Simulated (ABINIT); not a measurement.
# Calculated records

```cif
data_ga
_symmetry_space_group_name_H-M 'Cmce'
_symmetry_Int_Tables_number 64
_cell_length_a 4.3374
_cell_length_b 7.3431
_cell_length_c 4.3596
_cell_angle_alpha 90.000
_cell_angle_beta 90.000
_cell_angle_gamma 90.000
_cell_volume 138.85
loop_
_atom_site_label
_atom_site_type_symbol
_atom_site_symmetry_multiplicity
_atom_site_Wyckoff_symbol
_atom_site_fract_x
_atom_site_fract_y
_atom_site_fract_z
_atom_site_occupancy
Ga1 Ga 8 f 0.50000 0.65536 0.08371 1
_calc_subject 'Gallium (Cmce): zone-centre phonons'
_calc_method 'DFT LDA, scalar-relativistic, plane waves, HGH norm-conserving pseudopotentials'
_calc_program 'ABINIT 10.8.3'
_calc_settings_of_one_run 'cutoff 20 Ha, 10×10×8 k-mesh, nonlocal form spherical harmonics, Gaussian occupations, smearing width 0.01 Ha, q point (0, 0, 0), tolvrs 1.00e-10'
_calc_notes 'The program’s warnings: Pseudopotential file pspxc: 1, not equal TO input ixc: 7 
. The HGH files keep few electrons and have no core correction, which is cheap but rough for Ga. In a metal the frequencies hang on the k mesh and the smearing, most of all near Kohn anomalies.'
_calc_space_group_after_relaxation 'Cmce'
_calc_volume_per_atom '17.4 Å³'
_calc_highest_optical_zone_centre_mode_no_lo_to_term '245.8 cm⁻¹'
_calc_lowest_optical_zone_centre_mode '46.1 cm⁻¹'
_calc_imaginary_optical_modes_at_the_zone_centre_no_q_mesh_in_this_session 'none'
```

Wall times in the study that this comes from, which may hold more runs than are used here (ABINIT, LDA, Ga, 4 atoms), on shared hosts:

| run | k-mesh | cutoff | hardware | runs | wall time |
| --- | --- | --- | --- | --- | --- |
| single point | 6×6×4 | 20 Ha | 16 MPI ranks of Arm Neoverse V1 | 1 | 2.6 s |
| relax cell and atoms | 10×10×8 | 26 Ha | 16 MPI ranks of Arm Neoverse V1 | 1 | 4.9 min |
| single point | 10×10×8 | 20 Ha | 16 MPI ranks of Arm Neoverse V1 | 1 | 8.4 s |
| zone-centre linear response | 10×10×8 | 20 Ha | 16 MPI ranks of Arm Neoverse V1 | 1 | 28 s |
| zone-centre analysis | 10×10×8 | 20 Ha | 1 thread of Arm Neoverse V1 | 2 | 0.5 to 0.51 s each |

Each time is that of one step. Some steps read the files of earlier runs, which need not all be listed here.

[Host names and launcher messages were left out of these logs when they were recorded.]

[Logs are printed without paths, hosts, clocks, repeated set-up lines and the standing remarks that a program may print on its own settings, such as how far it seeks lower states.]

[Hosts, paths, dates, database ids (printed as entryN), source tags and the programs' standing remarks are cut or masked in the printed files.]
